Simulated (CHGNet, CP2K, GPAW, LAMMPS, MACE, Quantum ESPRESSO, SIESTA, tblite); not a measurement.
**GPAW runs on glassy 68SiO2-14MgO-11ZnO-7BaO (mol %) (75 atoms)**

Aim: run glassy 68SiO2-14MgO-11ZnO-7BaO (mol %) (75 atoms) in GPAW and see how near its forces come to a plane-wave reference.

Program: GPAW 26.7.0. Level of theory: the method is named at each step. Results are calculated unless marked as measured.

### Step 1. The starting structure

The cell holds 75 atoms: 19 Si, 4 Mg, 3 Zn, 2 Ba and 47 O. Cell: a = 10.485 Å, b = 10.485 Å, c = 10.485 Å, α = 90.0°, β = 90.0°, γ = 90.0°. 75 atoms (19 Si, 4 Mg, 3 Zn, 2 Ba, 47 O) placed at random at 2.67 g/cm³, melted at 4000 K for 10 ps at fixed volume with the Morse and Coulomb pair potential with partial charges (Pedone, Malavasi, Menziani, Cormack and Segre, J. Phys. Chem. B 110, 11780 (2006)). Quenched from 4000 K to 300 K at 25 K/ps and fixed volume, held 5 ps, then minimised at fixed cell.

The yardstick, on the same geometry:

| Item | Value |
| --- | --- |
| method | Kohn-Sham DFT, PBE, SSSP efficiency 1.3.0 pseudopotentials, plane waves (Quantum ESPRESSO 7.5); sssp-pbe-1.3.0-efficiency, cutoffs 60/480 Ry, Γ point |
| r.m.s. force component | 0.9196 eV/Å |
| longest force | 3.232 eV/Å |
| pressure | 1.366 GPa |
| gap (highest filled to lowest empty level) | 2.891 eV |
| time | 3 min on 4 MPI ranks of Arm Neoverse V2, shared host |
| CPU time | 12 min |

### Step 2. PBE, LCAO dzp, h 0.18 Å

Method: Kohn-Sham DFT, PBE, PAW, atomic orbitals (dzp).

The input, run.py:

```python
import numpy as np
from ase.io import read
from gpaw import GPAW, FermiDirac

atoms = read("structure.xyz")
atoms.calc = GPAW(
    mode="lcao",
    basis="dzp",
    h=0.18,
    xc="PBE",
    kpts={"size": (1, 1, 1), "gamma": True},
    occupations=FermiDirac(0.05),
    maxiter=200,
    symmetry={"point_group": False},
    txt="gpaw.txt",
)
energy = atoms.get_potential_energy(force_consistent=True)
forces = atoms.get_forces()
print(f"energy {energy:.6f} eV")
print("forces (eV/A)")
for i, (a, f) in enumerate(zip(atoms, forces)):
    print(f"{i:4d} {a.symbol:2s} {f[0]:10.5f} {f[1]:10.5f} {f[2]:10.5f}")
print(f"Fermi level {atoms.calc.get_fermi_level():.4f} eV")
for k in range(len(atoms.calc.get_ibz_k_points())):
    for s in range(atoms.calc.get_number_of_spins()):
        e = atoms.calc.get_eigenvalues(kpt=k, spin=s)
        n = np.searchsorted(e, atoms.calc.get_fermi_level())
        print(f"k {k} spin {s} levels about the Fermi level:", np.round(e[max(n - 6, 0):n], 4).tolist(), "|", np.round(e[n:n + 6], 4).tolist())
```

The input, structure.xyz:

```xyz
75
Lattice="10.48540 0.00000 0.00000 0.00000 10.48540 0.00000 0.00000 0.00000 10.48540" Properties=species:S:1:pos:R:3 pbc="T T T"
Si 8.07386 4.45483 4.21419
Si 4.16858 8.69586 3.12287
Si 3.88159 2.66528 5.31232
Si 6.38079 0.73524 5.62531
Si 4.85579 8.46287 6.06937
Si 1.31739 1.68668 7.05709
Si 8.90913 1.43178 0.21621
Si 9.45563 6.37072 8.93398
Si 0.31603 0.36972 4.35962
Si 9.75247 8.23261 3.07233
Si 6.37890 2.92752 9.48111
Si 6.92351 7.01557 2.92364
Si 8.09127 1.57071 3.20444
Si 2.01152 5.43637 9.28912
Si 10.18321 9.09179 0.09259
Si 2.96254 1.09803 2.70785
Si 0.62231 5.43720 3.53777
Si 2.67420 8.04754 0.51808
Si 6.89960 5.66788 10.46737
Mg 8.48122 2.84867 7.19907
Mg 3.00889 5.46101 6.09789
Mg 3.07841 2.16429 9.78969
Mg 6.89866 5.46143 6.97761
Zn 1.23088 3.24817 0.96917
Zn 3.40283 10.05015 8.68485
Zn 4.47622 7.16415 8.46308
Ba 4.16061 4.69714 2.31906
Ba 8.87883 9.22967 6.96094
O 7.70436 2.00795 9.80123
O 2.44058 6.54950 10.45101
O 5.93620 6.41497 9.47450
O 7.55536 1.11093 6.59804
O 5.96326 9.64825 5.86994
O 1.58099 5.52727 4.78229
O 8.22349 1.10390 1.69717
O 2.52258 2.46071 6.20599
O 2.25688 3.99127 9.87672
O 7.93661 4.13985 5.72576
O 10.23690 9.33914 4.14278
O 3.18096 7.96660 2.05902
O 8.70655 6.52852 7.56165
O 7.74724 3.13660 3.33037
O 5.05302 1.63688 5.75156
O 2.96705 5.82852 8.05499
O 1.55111 0.60941 3.37431
O 3.93203 10.26248 2.77528
O 4.27144 4.17046 5.28475
O 0.01835 2.46805 7.42618
O 3.94828 8.47493 4.71036
O 0.45171 5.74107 8.95065
O 7.00750 5.64775 3.80033
O 2.13021 1.00649 8.29542
O 1.30994 8.90902 0.24672
O 9.70214 8.83374 1.59347
O 0.76795 0.57062 5.89961
O 6.76403 3.78124 8.20776
[... 15 atom lines left out ...]
O 3.75325 8.73612 10.08947
O 5.02020 2.15318 9.46003
O 6.98412 0.82730 4.11174
O 9.59110 4.88515 3.85915
```

Launch:

```bash
OMP_NUM_THREADS=1 python run.py > output.txt
```

What it wrote:

```text
energy -506.082131 eV
forces (eV/A)
   0 Si    1.72875    0.20464   -1.80240
   1 Si   -0.01317    0.80488   -0.03941
   2 Si   -0.93226   -2.27615    0.13711
   3 Si   -0.41459    0.45908   -0.92623
   4 Si    0.91800    0.99143   -1.39847
   5 Si    0.36018    0.15129   -2.01359
   6 Si    0.00985   -0.04503    1.84718
   7 Si    0.03253    1.00368    1.32300
   8 Si   -0.16143    1.01528   -0.73003
   9 Si    0.62086   -0.78921   -1.09351
  10 Si    0.32514    1.22249    1.12852
  11 Si    0.97596   -0.81825   -0.90029
  12 Si    1.14461    0.16620    1.04773
  13 Si   -0.60517    2.05280    0.32109
  14 Si    0.61508   -1.21562    0.94213
  15 Si   -0.51682   -1.25057    2.10026
  16 Si   -1.51221    0.17850    0.37953
  17 Si   -1.68605    0.16074   -0.40475
  18 Si    0.07164   -0.41014   -0.44832
  19 Mg   -0.10466   -0.30435   -0.25479
  20 Mg   -0.68409   -0.49055   -0.34597
  21 Mg    0.66130    0.26827   -0.52104
  22 Mg    0.29198   -0.01403    0.46213
  23 Zn   -1.98293    0.24869    0.85127
[...]
67 O     0.12871    1.44667   -2.84192
  68 O     1.11408   -1.20851    1.06569
  69 O    -0.49640    0.21164   -1.81791
  70 O     1.15848    0.09072   -0.44443
  71 O     2.55219    1.67541   -2.26172
  72 O    -2.92951   -1.73307    0.32605
  73 O    -1.05074   -1.32963   -1.14519
  74 O     0.05009   -0.13113   -0.09487
Fermi level 3.2989 eV
k 0 spin 0 levels about the Fermi level: [1.4424, 1.5004, 1.6408, 1.7287, 1.7892, 1.9661] | [4.73, 5.7919, 6.2788, 6.4935, 6.6462, 6.6988]
```

gpaw.txt:

```text
Input parameters:
  mode=LCAO(),
  basis={'default': 'dzp'},
  h=0.18,
  kpts=MonkhorstPack(size=(1, 1, 1), gamma=True),
  maxiter=200,
  occupations=Occupations(name='fermi-dirac', width=0.05, fixmagmom=False),
  symmetry=Symmetry(point_group=False),
  xc=XC(name='PBE')
Unit cell  # Å
| periodic |         x |         y |         z |   lengths |    angles |
|----------|-----------|-----------|-----------|-----------|-----------|
|      yes | 10.485400 |  0.000000 |  0.000000 | 10.485400 | 90.000000 |
|      yes |  0.000000 | 10.485400 |  0.000000 | 10.485400 | 90.000000 |
|      yes |  0.000000 |  0.000000 | 10.485400 | 10.485400 | 90.000000 |
Number of symmetries: 1
Symmetry operations  # r_c * U_cc + t_c -> r_c
|   | kind |            matrix            |
|---|------|------------------------------|
| 0 |  E   |  1, 0, 0,  0, 1, 0,  0, 0, 1 |
BZ-sampling:
  Number of BZ points: 1
  Number of IBZ points: 1
  Monkhorst-Pack size: [1, 1, 1]
  Monkhorst-Pack shift: [0, 0, 0]
[... lines left out ...]
Reference energy: -856698.843443  # eV
eigensolver:
density mixing:
  MSR1-Mixer
occupation numbers:
  Fermi-Dirac:
    width: 0.0500  # eV
FastPoissonSolver using
    Stencil: 6*3+1=19 point O(h^6) finite-difference Laplacian
xc functional:
  name: PBE with 2 nearest neighbor stencil
interpolation: tri-quintic # 5. degree polynomial
convergence criteria:
- Maximum [total energy] change in last 3 cyles: 0.0005 eV / valence electron
- Maximum integral of absolute [dens]ity change: 0.0001 electrons / valence electron
- Maximum integral of absolute [eigenst]ate change: 4e-08 eV^2 / valence electron
maximum number of iterations: 200
SCF iterations
|iter     |      energy | eigst |  dens |
|---------|-------------|-------|-------|
|iter:   1| -553.531951 |      c|       |
|iter:   2| -541.118672 |      c| -0.83 |
|iter:   3| -505.509569 |      c| -0.88 |
|iter:   4| -505.901444 |      c| -1.48 |
|iter:   5| -506.118471 |      c| -1.78 |
|iter:   6| -506.082841c|      c| -2.41 |
|iter:   7| -506.082267c|      c| -3.16 |
|iter:   8| -506.082143c|      c| -3.56 |
|iter:   9| -506.082131c|      c| -4.05c|
Converged in 9 steps
Energy contributions relative to reference atoms: (reference = -856698.843443)
Energy contributions:
  Kinetic:         595.486112
  Coulomb:        -508.856793
  Zero:              5.554168
  External:          0.000000
  Xc:             -598.265619
  Entropy:          -0.000000
  Spinorbit:         0.000000
  ----------------------------
  Free energy:    -506.082131
  Extrapolated:   -506.082131
dipole moment: (-22.873659, -28.247109, 0.699369)  # |e|*Ang
Fermi level: 3.299
Eigenvalues  # (at kpt = [0.000, 0.000, 0.000])
| band index |      eig [eV] | occ [0-2] |
|------------|---------------|-----------|
|          0 |       -72.629 |     2.000 |
|        ... |               |           |
|        219 |         1.320 |     2.000 |
|        220 |         1.377 |     2.000 |
[...]
|        234 |         6.817 |     0.000 |
|        ... |               |           |
|        276 |        10.717 |     0.000 |
Gap: 2.764 eV
Transition (v -> c):
  (s=0, k=0, n=226, [0.00, 0.00, 0.00]) -> (s=0, k=0, n=227, [0.00, 0.00, 0.00])
No difference between direct/indirect transitions
```

Hardware: 1 thread of Arm Neoverse V2, shared host.

Banners, paths, timers and routine set-up lines are dropped from the logs unmarked, and long logs keep their key lines alone; longer cuts are marked.

Numbers from this run, and their distance from the reference:

| Quantity | Value |
| --- | --- |
| r.m.s. force component | 1.21 eV/Å |
| r.m.s. difference of force components | 322.2 meV/Å |
| longest difference of force vectors | 1009 meV/Å |
| force difference over r.m.s. force | 35.04 % |
| slope of forces against the reference's | 1.304 |
| correlation of force components | 0.9911 |
| gap (highest filled to lowest empty level) | 2.764 eV |
| gap difference | -0.1275 eV |

This run lies far from the reference in forces at the same functional. Basis and potentials both differ; the latter hold 454 valence electrons against the reference's 446.

Length of the force difference by element (eV/Å):

```
element  atoms   mean   most
     Ba      2  0.049  0.052
     Mg      4   0.13   0.17
      O     47   0.65    1.0
     Si     19   0.19   0.34
     Zn      3   0.15   0.22
```

Levels nearest the highest filled one (eV from it): -0.52, -0.47, -0.33, -0.24, -0.18, 0.00, 2.76, 3.83, 4.31, 4.53, 4.68, 4.73.

Local excerpt of 10 atoms (numbers count through the whole input) about O38, which bears the longest force; x, y, z are measured from there.

```
atom      x      y      z  distance (Å)  bonds     Fx     Fy  Fz (eV/Å)
 O38   0.00   0.00   0.00          0.00      3  -0.93  -0.06       4.07
 Si1   0.14   0.31  -1.51          1.55      4   1.73   0.20      -1.80
Mg20   0.54  -1.29   1.47          2.03      4  -0.10  -0.30      -0.25
Mg23  -1.04   1.32   1.25          2.10      4   0.29  -0.01       0.46
 O75   1.65   0.75  -1.87          2.60      2   0.05  -0.13      -0.09
 O42  -0.19  -1.00  -2.40          2.60      2  -1.10   0.72      -1.25
 O51  -0.93   1.51  -1.93          2.62      2  -1.89  -0.20       0.83
 O56  -1.17  -0.36   2.48          2.77      3   1.57   1.28      -3.23
 O41   0.77   2.39   1.84          3.11      3  -1.33   0.59      -2.78
 O32  -0.38  -3.03   0.87          3.17      3   2.28   0.07       2.19
```

Atoms are counted from 1 here, from 0 in the log.

Forces lie 35 % from the reference's.

The difference per atom is largest on O (0.65 eV/Å on average, against 0.19 on Si).

### Step 3. PBE, LCAO dzp, h 0.22 Å

Method: Kohn-Sham DFT, PBE, PAW, atomic orbitals (dzp).

Edit run.py of step 2 so:

```diff
@@ -8,3 +8,3 @@
     basis="dzp",
-    h=0.18,
+    h=0.22,
     xc="PBE",
```

structure.xyz is that of step 2.

What it wrote:

```text
energy -494.306084 eV
forces (eV/A)
   0 Si    1.73388    0.20351   -1.80201
   1 Si    0.00340    0.80860   -0.03318
   2 Si   -0.93490   -2.27096    0.13242
   3 Si   -0.41555    0.45678   -0.93201
   4 Si    0.92870    0.98660   -1.40017
   5 Si    0.36655    0.14590   -2.00971
   6 Si    0.00070   -0.04973    1.84552
   7 Si    0.04888    1.00404    1.32433
   8 Si   -0.16091    1.01190   -0.72467
   9 Si    0.61564   -0.78101   -1.09771
  10 Si    0.33174    1.22659    1.13523
  11 Si    0.97476   -0.81568   -0.90243
[...]
70 O     1.19481    0.04396   -0.53977
  71 O     2.73871    1.67274   -2.05949
  72 O    -2.85831   -1.95578    0.55623
  73 O    -1.04370   -1.54067   -1.29258
  74 O    -0.04215    0.08067   -0.32299
Fermi level 3.3026 eV
k 0 spin 0 levels about the Fermi level: [1.4479, 1.5044, 1.6467, 1.7325, 1.7932, 1.9708] | [4.7291, 5.7928, 6.2813, 6.4961, 6.6488, 6.7018]
```

gpaw.txt:

```text
Input parameters:
  mode=LCAO(),
  basis={'default': 'dzp'},
  h=0.22,
  kpts=MonkhorstPack(size=(1, 1, 1), gamma=True),
  maxiter=200,
  occupations=Occupations(name='fermi-dirac', width=0.05, fixmagmom=False),
  symmetry=Symmetry(point_group=False),
  xc=XC(name='PBE')
[... lines left out ...]
  Fermi-Dirac:
[... lines left out ...]
convergence criteria:
- Maximum [total energy] change in last 3 cyles: 0.0005 eV / valence electron
[... lines left out ...]
Converged in 9 steps
[... lines left out ...]
  Free energy:    -494.306084
[... lines left out ...]
Fermi level: 3.303
[... lines left out ...]
|          0 |       -72.627 |     2.000 |
|        ... |               |           |
|        219 |         1.326 |     2.000 |
|        220 |         1.381 |     2.000 |
[...]
|        234 |         6.819 |     0.000 |
|        ... |               |           |
|        276 |        10.721 |     0.000 |
Gap: 2.758 eV
Transition (v -> c):
  (s=0, k=0, n=226, [0.00, 0.00, 0.00]) -> (s=0, k=0, n=227, [0.00, 0.00, 0.00])
No difference between direct/indirect transitions
```

Compared with the plane-wave run:

```yaml
r_m_s_force_component: 1.228 eV/Å
r_m_s_difference_of_force_components: 358.8 meV/Å
longest_difference_of_force_vectors: 1194 meV/Å
force_difference_over_r_m_s_force: 39.02 %
slope_of_forces_against_the_reference_s: 1.316
correlation_of_force_components: 0.9853
spacing_of_highest_filled_and_lowest_empty_level: 2.758 eV
gap_difference: -0.1331 eV
energy_less_the_same_level_run_s: 157 meV/atom
r_m_s_force_difference_from_the_same_level_run: 129.1 meV/Å
```

This is a coarse setting, run to see what it loses.

Against the first run (35 %), the force difference from the reference is 39 %: the grid matters here.

The difference per atom is largest on O (0.73 eV/Å on average, against 0.19 on Si). The forces add up to 1.7 eV/Å instead of zero, usually a sign of too coarse a grid.

### Step 4. PBE, LCAO szp(dzp), h 0.18 Å

Method: Kohn-Sham DFT, PBE, PAW, atomic orbitals (szp(dzp)).

Edit run.py of step 3 so:

```diff
@@ -7,4 +7,4 @@
     mode="lcao",
-    basis="dzp",
-    h=0.22,
+    basis="szp(dzp)",
+    h=0.18,
     xc="PBE",
```

structure.xyz is that of step 3.

What it wrote:

```text
energy -481.699503 eV
forces (eV/A)
   0 Si    1.93660    0.10370   -1.26567
   1 Si    0.01633    0.87382    0.13137
   2 Si   -1.02543   -1.81054    0.34586
   3 Si   -0.09940    0.47324   -0.64275
   4 Si    1.02751    0.43483   -0.94583
   5 Si   -0.02946    0.52231   -1.55869
[...]
72 O    -2.63021   -1.58212    0.31850
  73 O    -0.98665   -1.24530   -1.22931
  74 O    -0.03924   -0.15562   -0.06535
Fermi level 3.8096 eV
k 0 spin 0 levels about the Fermi level: [1.7193, 1.8152, 1.9536, 2.024, 2.1047, 2.3122] | [5.0324, 6.0389, 6.4167, 6.604, 6.7888, 6.844]
```

gpaw.txt:

```text
Input parameters:
  mode=LCAO(),
  basis={'default': 'szp(dzp)'},
  h=0.18,
  kpts=MonkhorstPack(size=(1, 1, 1), gamma=True),
  maxiter=200,
  occupations=Occupations(name='fermi-dirac', width=0.05, fixmagmom=False),
[... lines left out ...]
  Fermi-Dirac:
[... lines left out ...]
convergence criteria:
- Maximum [total energy] change in last 3 cyles: 0.0005 eV / valence electron
[... lines left out ...]
Converged in 9 steps
[... lines left out ...]
  Free energy:    -481.699503
[... lines left out ...]
Fermi level: 3.810
[... lines left out ...]
|        ... |               |           |
|        276 |        11.193 |     0.000 |
Gap: 2.720 eV
Transition (v -> c):
  (s=0, k=0, n=226, [0.00, 0.00, 0.00]) -> (s=0, k=0, n=227, [0.00, 0.00, 0.00])
No difference between direct/indirect transitions
```

Numbers from this run, and their distance from the reference:

- r.m.s. force component: 1.153 eV/Å
- r.m.s. difference of force components: 309.1 meV/Å
- longest difference of force vectors: 1076 meV/Å
- force difference over r.m.s. force: 33.61 %
- slope of forces against the reference's: 1.23
- correlation of force components: 0.9807
- gap (highest filled to lowest empty level): 2.72 eV
- gap difference: -0.1712 eV

This is a coarse setting, run to see what it loses.

Against the first run (35 %), the force difference from the reference is 34 %, with 706 basis functions against 1055: size alone doesn't set the difference here.

(Continued in part 2 of 2.)

[Also dropped from logs without a mark: logging warnings of Python, and SIESTA's first energy breakdown and zero terms.]

[Logs are printed without paths, hosts, clocks, repeated set-up lines and the standing remarks that a program may print on its own settings, such as how far it seeks lower states.]

[Hosts, paths, dates, database ids (printed as entryN), source tags and the programs' standing remarks are cut or masked in the printed files.]
